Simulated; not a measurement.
**Li3Ga14 (R3m): relaxation for a chemical potential**

Aim: the relaxed structure and energy per atom of Li3Ga14 (R3m), a reference for formation energies.

Program: an electronic-structure code. Level of theory: plane-wave PAW DFT, PBEsol; relaxation of a reference phase for chemical potentials; PAW set soft_1. Results are calculated unless marked as measured.

**1. The structure**

It takes space group R3m (No. 160, trigonal). The conventional cell has a = 8.342 Å, b = 8.342 Å, c = 16.692 Å, α = 90.00°, β = 90.00°, γ = 120.00°. Nearest to Li lie 9 Ga at 2.77 to 2.94 Å. Nearest to Ga lie 6 Ga at 2.45 to 2.66 Å and 2 Li at 2.90 Å. Nearest to Ga lie 6 Ga at 2.45 to 2.67 Å and 2 Li at 2.94 Å. Nearest to Ga lie 4 Ga at 2.51 to 2.58 Å. Nearest to Ga lie 4 Ga at 2.53 to 2.58 Å and 3 Li at 2.86 Å. Nearest to Ga lie 6 Ga at 2.53 to 2.70 Å and 2 Li at 2.77 Å. Farther neighbours are not listed.

**2. Reference phase**

Cell and atoms are relaxed together, until forces and stress fall under their thresholds.

File pbesol/input.yaml:

```yaml
crystal:
  lattice:
    - [4.1709084, 2.4080751, 5.5639655]
    - [-4.1709084, 2.4080751, 5.5639655]
    - [0.0, -4.8161502, 5.5639655]
  atoms:
    - { symbol: Li, position: [0.52420558, 0.11696746, 0.11696746] }
    - { symbol: Li, position: [0.11696746, 0.52420558, 0.11696746] }
    - { symbol: Li, position: [0.11696746, 0.11696746, 0.52420558] }
    - { symbol: Ga, position: [0.17715908, 0.49589067, 0.49589067] }
    - { symbol: Ga, position: [0.49589067, 0.17715908, 0.49589067] }
    - { symbol: Ga, position: [0.49589067, 0.49589067, 0.17715908] }
    - { symbol: Ga, position: [0.83107303, 0.51734257, 0.51734257] }
    - { symbol: Ga, position: [0.51734257, 0.83107303, 0.51734257] }
    - { symbol: Ga, position: [0.51734257, 0.51734257, 0.83107303] }
    - { symbol: Ga, position: [0.08269583, 0.08269583, 0.08269583] }
    - { symbol: Ga, position: [0.92788576, 0.92788576, 0.92788576] }
    - { symbol: Ga, position: [0.18944139, 0.70677604, 0.70677604] }
    - { symbol: Ga, position: [0.70677604, 0.18944139, 0.70677604] }
    - { symbol: Ga, position: [0.70677604, 0.70677604, 0.18944139] }
    - { symbol: Ga, position: [0.81897738, 0.30030373, 0.30030373] }
    - { symbol: Ga, position: [0.30030373, 0.81897738, 0.30030373] }
    - { symbol: Ga, position: [0.30030373, 0.30030373, 0.81897738] }
basis:
  ecutwfc: 420
  xc_grid: 2
hamiltonian:
  xc: pbesol
  pseudopotentials: { kind: paw, paw: { folder: soft_1 }, xc_functional: pbe }
kpoints:
  mp_grid: { grid: [6, 6, 6] }
scf:
  occupations: { method: fermi_dirac, width: 0.05 }
  max_iter: 150
output:
  forces: true
  stress: true
relax:
  f_tol: 0.01
  max_steps: 60
  cell: {}
checkpoint:
  write: "../pbesol.run"
  compress: false
  write_wavefunctions: false
  write_every: 100000
```

Command:

```bash
> dft run input.yaml --threads 4 --pin off --max-ram 6594MiB --backend cpu --events-out ev --progress --plain --runs-dir out
```

Numbers of over 12 decimals in the logs are rounded to 6 here.

What it wrote:

```text
[... repeated set-up lines and file paths are left out, and long positions are rounded to six places ...]
Engine: dft, aarch64-unknown-linux-gnu
Pseudopotentials: kind: paw
Pseudopotential: Li, paw, valence charge 3, recommended cutoff 420 eV (normal), soft_1/Li.paw
Pseudopotential: Ga, paw, valence charge 13, recommended cutoff 420 eV (normal), soft_1/Ga.paw
Functional definition: PBEsol
  exchange = pbesol_x
  correlation = pbesol_c
Crystal: 17 atoms, lattice volume = 335.302 Å³
Basis set: ecut = 420 eV, 6607 PW (Γ), exchange–correlation on 100×100×100 points (8 copies of the dense FFT grid, shifted against one another)
Bands: 115, of which v1, the nominal top of the filled ones, is band 96 counted from 1 (95 counted from 0)
Symmetry: 6 space group operations
Space group: R3m (ITA 160), of the structure as read, at distance tolerance 6.9e-5 Å
k-points: 32 of 216 (time reversal used)
Non-local potential: Li, projectors of the file, l = 0: 3, l = 1: 2, l = 2: 1
Non-local potential: Ga, projectors of the file, l = 0: 2, l = 1: 2, l = 2: 3, l = 3: 1
PAW form: soft (Blöchl's): semilocal exchange-correlation on the pseudo side does not see the compensation charge
PAW frozen core: Ga, regenerated for the run's functional, and the local potential with it (the file was generated under x = pbe(κ = 0.804, μ = 0.219515), c = pbe(β = 0.066725))
PAW one-centre angular grid: Li, 110 points (default); XC on 64 Gauss nodes
PAW one-centre angular grid: Ga, 590 points (default); XC on 64 Gauss nodes
Initial density: superposition of atomic densities (chi_scale 0.1, normalization cell, long waves kept (reshape's long-wave potential 0.04 eV rms))
Initial wavefunctions: pseudopotential atomic-orbital guess
Functional: x = pbesol(κ = 0.804, μ = 0.123457), c = pbesol(β = 0.046)
SCF iter   1: F=—  HF=-53016.978850 eV  |F-HF|=—  |Δ(HF+E_count)|=         —  Δρ=3.29e-2  dr2=3.68e0  ethr=3.10e-3  ⟨swp⟩=6.0  Hψ=13227  notcnv=0  defer=4
preconditioner: auto → LDOS  [metal: Δε(μ)=0.004 eV  Ē_g=14.848 eV  σ=0.050 eV  W_gap=0.02  n_scr=88 (ndim 8)  ℏωp=27.6 eV  f_vac=0.025  D(μ)=5.31/eV (n_scr^D=20)  β→1.0]
SCF iter   2: F=—  HF=-53017.090329 eV  |F-HF|=—  |Δ(HF+E_count)|=   1.11e-1  Δρ=2.22e-2  dr2=1.94e0  ethr=1.93e-3  ⟨swp⟩=3.0  Hψ=7704  notcnv=0  defer=373
SCF iter   3: F=—  HF=-53016.306656 eV  |F-HF|=—  |Δ(HF+E_count)|=   7.84e-1  Δρ=7.10e-3  dr2=1.41e-1  ethr=1.02e-3  ⟨swp⟩=3.0  Hψ=6754  notcnv=0  defer=373
SCF iter   4: F=—  HF=-53016.167034 eV  |F-HF|=—  |Δ(HF+E_count)|=   1.40e-1  Δρ=1.55e-3  dr2=2.19e-2  ethr=7.40e-5  ⟨swp⟩=2.0  Hψ=6580  notcnv=0  defer=373
SCF iter   5: F=—  HF=-53016.161428 eV  |F-HF|=—  |Δ(HF+E_count)|=   5.61e-3  Δρ=2.60e-4  dr2=2.25e-4  ethr=1.15e-5  ⟨swp⟩=2.0  Hψ=4112  notcnv=0  defer=373
SCF iter   6: F=—  HF=-53016.161572 eV  |F-HF|=—  |Δ(HF+E_count)|=   1.44e-4  Δρ=7.85e-5  dr2=1.84e-5  ethr=1.18e-7  ⟨swp⟩=2.0  Hψ=6271  notcnv=0  defer=373
SCF iter   7: F=—  HF=-53016.161567 eV  |F-HF|=—  |Δ(HF+E_count)|=   5.24e-6  Δρ=2.77e-5  dr2=2.90e-6  ethr=9.61e-9  ⟨swp⟩=2.0  Hψ=6617  notcnv=0  defer=373
SCF iter   8: F=—  HF=-53016.161567 eV  |F-HF|=—  |Δ(HF+E_count)|=   1.87e-7  Δρ=1.09e-5  dr2=3.84e-7  ethr=1.52e-9  ⟨swp⟩=2.0  Hψ=6270  notcnv=0  defer=373
SCF iter   9: F=-53016.161567 eV  HF=-53016.161567 eV  |F-HF|=8.40e-9  |Δ(HF+E_count)|=   1.35e-7  Δρ=2.57e-6  dr2=2.66e-8  ethr=5.24e-11  ⟨swp⟩=4.0  Hψ=12834  notcnv=0
SCF 1 converged in 9 iterations: F = -53016.161567 eV  dr2 = 2.66e-8
  greatest PAW one-centre occupation: 1.000 electrons in one spin orbital (limit 2), on the Li atom at site 2 (counted from 0), in its partial waves of l = 0
relax step   1: F+E_penalty+E_count = -53016.16156718 eV  Δ(F+E_penalty+E_count) = +0.000e0 eV  max|allowed force component| = 7.716e-2 eV/Å  Δτ_max = 0.0000 Å  P = -0.153 GPa  Ω = 335.302 Å³  (9 SCF iters, dr2 threshold 1.00e-7 eV, accepted)
[... the SCF cycles and remarks between the steps are left out from here to the last step ...]
relax step   2: F+E_penalty+E_count = -53016.16513000 eV  Δ(F+E_penalty+E_count) = -3.563e-3 eV  max|allowed force component| = 3.538e-2 eV/Å  Δτ_max = 0.0393 Å  P = -0.013 GPa  Ω = 334.130 Å³  energy of the carried Pulay correction = +2.080e-4 eV  (6 SCF iters, dr2 threshold 3.72e-7 eV, accepted)
relax step   3: F+E_penalty+E_count = -53016.16638086 eV  Δ(F+E_penalty+E_count) = -1.251e-3 eV  max|allowed force component| = 1.320e-2 eV/Å  Δτ_max = 0.0132 Å  P = +0.001 GPa  Ω = 333.990 Å³  energy of the carried Pulay correction = +2.330e-4 eV  (6 SCF iters, dr2 threshold 7.82e-8 eV, accepted)
relax step   4: F+E_penalty+E_count = -53016.16655948 eV  Δ(F+E_penalty+E_count) = -1.786e-4 eV  max|allowed force component| = 6.092e-3 eV/Å  Δτ_max = 0.0100 Å  P = -0.006 GPa  Ω = 333.982 Å³  energy of the carried Pulay correction = +2.344e-4 eV  (7 SCF iters, dr2 threshold 1.09e-8 eV, accepted)
relax step   5: F+E_penalty+E_count = -53016.16666684 eV  Δ(F+E_penalty+E_count) = -1.074e-4 eV  max|allowed force component| = 5.201e-3 eV/Å  Δτ_max = 0.0094 Å  P = +0.019 GPa  Ω = 333.830 Å³  energy of the carried Pulay correction = +2.615e-4 eV  (7 SCF iters, dr2 threshold 1.00e-8 eV, accepted)
Initial wavefunctions: pseudopotential atomic-orbital guess (no wavefunctions were taken with the density)
iter 1 solved again at ethr=2.87e-7 eV; its pass at ethr=3.10e-3 eV (dr2=5.49e-4 eV) is discarded
SCF iter   1: F=—  HF=-53016.166356 eV  |F-HF|=—  |Δ(HF+E_count)|=         —  Δρ=4.90e-5  dr2=2.13e-7  ethr=2.87e-7  ⟨swp⟩=2.9  Hψ=20703  notcnv=0
eigensolver tolerance schedule: the retry pair's looser diagonalisation over-reported the residual by 2569.96 of it (diagonalisation noise at 0.31 of the residual, at the tolerance the schedule requests for it); [...]
SCF iter   2: F=—  HF=-53016.166398 eV  |F-HF|=—  |Δ(HF+E_count)|=   4.17e-5  Δρ=3.69e-6  dr2=2.28e-8  ethr=1.12e-10  ⟨swp⟩=2.7  Hψ=7699  notcnv=0
SCF iter   3: F=—  HF=-53016.166398 eV  |F-HF|=—  |Δ(HF+E_count)|=   1.27e-8  Δρ=3.99e-6  dr2=2.85e-8  ethr=1.20e-11  ⟨swp⟩=2.0  Hψ=6645  notcnv=0
SCF iter   4: F=—  HF=-53016.166398 eV  |F-HF|=—  |Δ(HF+E_count)|=   1.38e-8  Δρ=1.61e-6  dr2=4.61e-9  ethr=1.20e-11  ⟨swp⟩=2.0  Hψ=5920  notcnv=0
SCF iter   5: F=—  HF=-53016.166398 eV  |F-HF|=—  |Δ(HF+E_count)|=   4.47e-9  Δρ=3.98e-7  dr2=3.10e-10  ethr=2.42e-12  ⟨swp⟩=2.1  Hψ=6327  notcnv=0
SCF iter   6: F=-53016.166398 eV  HF=-53016.166398 eV  |F-HF|=1.46e-11  |Δ(HF+E_count)|=  2.62e-10  Δρ=5.78e-8  dr2=5.63e-12  ethr=1.00e-12  ⟨swp⟩=4.0  Hψ=12689  notcnv=0
SCF 6 converged in 6 iterations: F = -53016.166398 eV  dr2 = 5.63e-12
relax step   6: F+E_penalty+E_count = -53016.16639813 eV  Δ(F+E_penalty+E_count) = +2.687e-4 eV  max|allowed force component| = 5.216e-3 eV/Å  Δτ_max = 0.0000 Å  P = +0.020 GPa  Ω = 333.830 Å³  stress off target by 2.60e-2 GPa  SCF on the basis re-selected at this cell (its energy is not comparable with the rows above)  (6 SCF iters)
basis re-selected at this cell: Δ(F+E_penalty+E_count) = +2.687e-4 eV, ΔP = +0.000 GPa vs the last step (what re-selecting the basis moved, of the pressure what is left beyond the Pulay correction that the steps carried, after the strain that the cell walked [...]
SCF converged after 6 iterations
Free energy (F): -53016.166398 eV
Harris-Foulkes:  -53016.166398 eV  (|F-HF|=1.46e-11)
Internal energy: -53016.125491 eV  (E = F + TS)
E sigma→0 (E₀):  -53016.145944 eV
Entropy (-TS):   -0.040907 eV (-2.406 meV/atom)
Fermi energy:    7.036015 eV
--- Per-component energies (eV) ---
  E_band       = -1143.958363
  E_kinetic    = 1618.748736
  E_local      = -23322.011993  (includes V_loc(G=0)·N_el)
  E_nonlocal   = -1373.517946
  E_hartree    = 14220.042919
  E_xc         = -913.382217
  E_vxc        = -827.598827  (∫ρ·V_xc dr)
  E_paw        = -27357.350910  (= ΣΔE_a)
  E_vpaw       = -5679.661623  (= ΣTr[D̂ρ^β])
  E_aug_tail   = -0.002046  (compensation charges beyond the density's cutoff)
  E_ewald      = -15900.733741
  E_core_change = 12.081708  (= ΣΔE_core)
  E_smearing   = -0.040907  (= −TS)
  E_closure    = -0.000000  (closes the sum)
  Σ components = -53016.166398   (vs F -53016.166398, Δ=0.00e0)
--- Forces (eV/Å), atoms counted from 1 ---
  atom   1  Li    -0.00123457    -0.00071278    -0.00276695
  atom   2  Li     0.00123457    -0.00071278    -0.00276695
  atom   3  Li     0.00000000     0.00142555    -0.00276695
  atom   4  Ga     0.00451732     0.00260807     0.00034004
  atom   5  Ga    -0.00451732     0.00260807     0.00034004
  atom   6  Ga     0.00000000    -0.00521615     0.00034004
  atom   7  Ga     0.00033639     0.00019421    -0.00093260
  atom   8  Ga    -0.00033639     0.00019421    -0.00093260
  atom   9  Ga     0.00000000    -0.00038843    -0.00093260
  atom  10  Ga    -0.00000000     0.00000000    -0.00212260
  atom  11  Ga     0.00000000    -0.00000000     0.00459534
  atom  12  Ga    -0.00021299    -0.00012297    -0.00038244
  atom  13  Ga     0.00021299    -0.00012297    -0.00038244
  atom  14  Ga     0.00000000     0.00024594    -0.00038244
  atom  15  Ga     0.00084949     0.00049045     0.00291769
  atom  16  Ga    -0.00084949     0.00049045     0.00291769
  atom  17  Ga     0.00000000    -0.00098090     0.00291769
  max |Σ_I F_I| component: 3.46e-8 eV/Å
--- Stress (GPa, compression-positive) ---
        0.016592       0.000000       0.000000
        0.000000       0.016592       0.000000
        0.000000       0.000000       0.025985
  P = ⅓ Tr σ = 0.0197 GPa (0.197 kbar)
--- Relaxed structure (5 steps of the walk, 5 accepted, 1 SCFs on fresh bases) ---
  F+E_penalty+E_count = -53016.16639813 eV   max|allowed force component| = 5.216e-3 eV/Å   (the final SCF, on the basis selected at the relaxed cell)
  cell:  # Å, volume = 333.8296 Å³
    - [4.156801, 2.399930, 5.577195]
    - [-4.156801, 2.399930, 5.577195]
    - [0, -4.799860, 5.577195]
  atoms:
    - { symbol: Li, position: [0.524915, 0.119739, 0.119739] }
    - { symbol: Li, position: [0.119739, 0.524915, 0.119739] }
    - { symbol: Li, position: [0.119739, 0.119739, 0.524915] }
    - { symbol: Ga, position: [0.176441, 0.496118, 0.496118] }
    - { symbol: Ga, position: [0.496118, 0.176441, 0.496118] }
    - { symbol: Ga, position: [0.496118, 0.496118, 0.176441] }
    - { symbol: Ga, position: [0.830824, 0.516793, 0.516793] }
    - { symbol: Ga, position: [0.516793, 0.830824, 0.516793] }
    - { symbol: Ga, position: [0.516793, 0.516793, 0.830824] }
    - { symbol: Ga, position: [0.080720, 0.080720, 0.080720] }
    - { symbol: Ga, position: [0.927898, 0.927898, 0.927898] }
    - { symbol: Ga, position: [0.187671, 0.706259, 0.706259] }
    - { symbol: Ga, position: [0.706259, 0.187671, 0.706259] }
    - { symbol: Ga, position: [0.706259, 0.706259, 0.187671] }
    - { symbol: Ga, position: [0.820420, 0.299646, 0.299646] }
    - { symbol: Ga, position: [0.299646, 0.820420, 0.299646] }
    - { symbol: Ga, position: [0.299646, 0.299646, 0.820420] }
```

Run time: 2.9 min. Hardware: 4 threads of Arm Neoverse V2, shared host; peak memory 1.6 GiB; 12 min of CPU time.

Relaxation path:

```
step  energy less that of the first step (eV)  largest force component (eV/Å)  pressure (GPa)  volume (Å³)
   1                                   0.0000                          0.0772           -0.15       335.30
   2                                  -0.0036                          0.0354           -0.01       334.13
   3                                  -0.0048                          0.0132            0.00       333.99
   4                                  -0.0050                          0.0061           -0.01       333.98
   5                                  -0.0051                          0.0052            0.02       333.83
  6*                                  -0.0048                          0.0052            0.02       333.83
```

Relaxation steps marked * repeat the geometry before them on a plane-wave basis chosen anew for their cell, so energy and pressure can jump there.

The run keeps the 6 symmetry operations that it works with, so distortions that break them were not tested.

```
conventional cell, symmetrised  before   after  change
                         a (Å)   8.342   8.314  -0.3 %
                         b (Å)   8.342   8.314  -0.3 %
                         c (Å)  16.692  16.732  +0.2 %
              volume (Å³/atom)   19.72   19.64  -0.4 %
```

The atoms that moved most (Å, as changes of fractional coordinates times the final cell):

```
atom      dx      dy      dz  length
 Li1  -0.009  -0.005   0.035   0.036
 Li2   0.009  -0.005   0.035   0.036
 Li3   0.000   0.010   0.035   0.036
Ga10   0.000   0.000  -0.033   0.033
Ga12  -0.005  -0.003  -0.016   0.017
Ga13   0.005  -0.003  -0.016   0.017
Ga14   0.000   0.006  -0.016   0.017
Ga15   0.009   0.005   0.001   0.010
```

Final coordinates:

```xyz
17
Lattice="4.1568 2.3999 5.5772 -4.1568 2.3999 5.5772 0.0000 -4.7999 5.5772" Properties=species:S:1:pos:R:3 pbc="T T T"
Li    1.6842    0.9724    4.2632
Li   -1.6842    0.9724    4.2632
Li    0.0000   -1.9448    4.2632
Ga   -1.3288   -0.7672    6.5179
Ga    1.3288   -0.7672    6.5179
Ga    0.0000    1.5344    6.5179
Ga    1.3054    0.7537   10.3982
Ga   -1.3054    0.7537   10.3982
Ga    0.0000   -1.5073   10.3982
Ga    0.0000    0.0000    1.3506
Ga    0.0000    0.0000   15.5252
Ga   -2.1557   -1.2446    8.9246
Ga    2.1557   -1.2446    8.9246
Ga    0.0000    2.4892    8.9246
Ga    2.1648    1.2498    7.9180
Ga   -2.1648    1.2498    7.9180
Ga    0.0000   -2.4996    7.9180
```

Numbers from this step:

```yaml
energy_per_atom_on_the_program_s_zero: -3118.5968 eV
```

The relaxation ends with a largest force component of 0.0052 eV/Å and a pressure of 0.02 GPa.

**3. Outcome**

- formation energy from Li (bcc) and Ga (alpha-Ga (Cmce)): -0.134 eV/atom
- volume per atom, start and end: 19.72 and 19.64 Å³
- cell vectors at the end, lengths: 7.358, 7.358, 7.358 Å

**Reading.** The cell shrank by 0.4 % in volume. First to last step the energy falls by 0.005 eV, across changes of basis; the largest move, 0.036 Å, is that of Li1 and 2 other atoms alike. The energy per atom is on the program's own zero and has a meaning only in differences between runs alike.

[Logs are printed without paths, hosts, clocks, repeated set-up lines and the standing remarks that a program may print on its own settings, such as how far it seeks lower states.]

[Elemental Th, Pa, Ac and Ra were run at their measured lattice, without relaxation.]

[Hosts, paths, dates, database ids (printed as entryN), source tags and the programs' standing remarks are cut or masked in the printed files.]
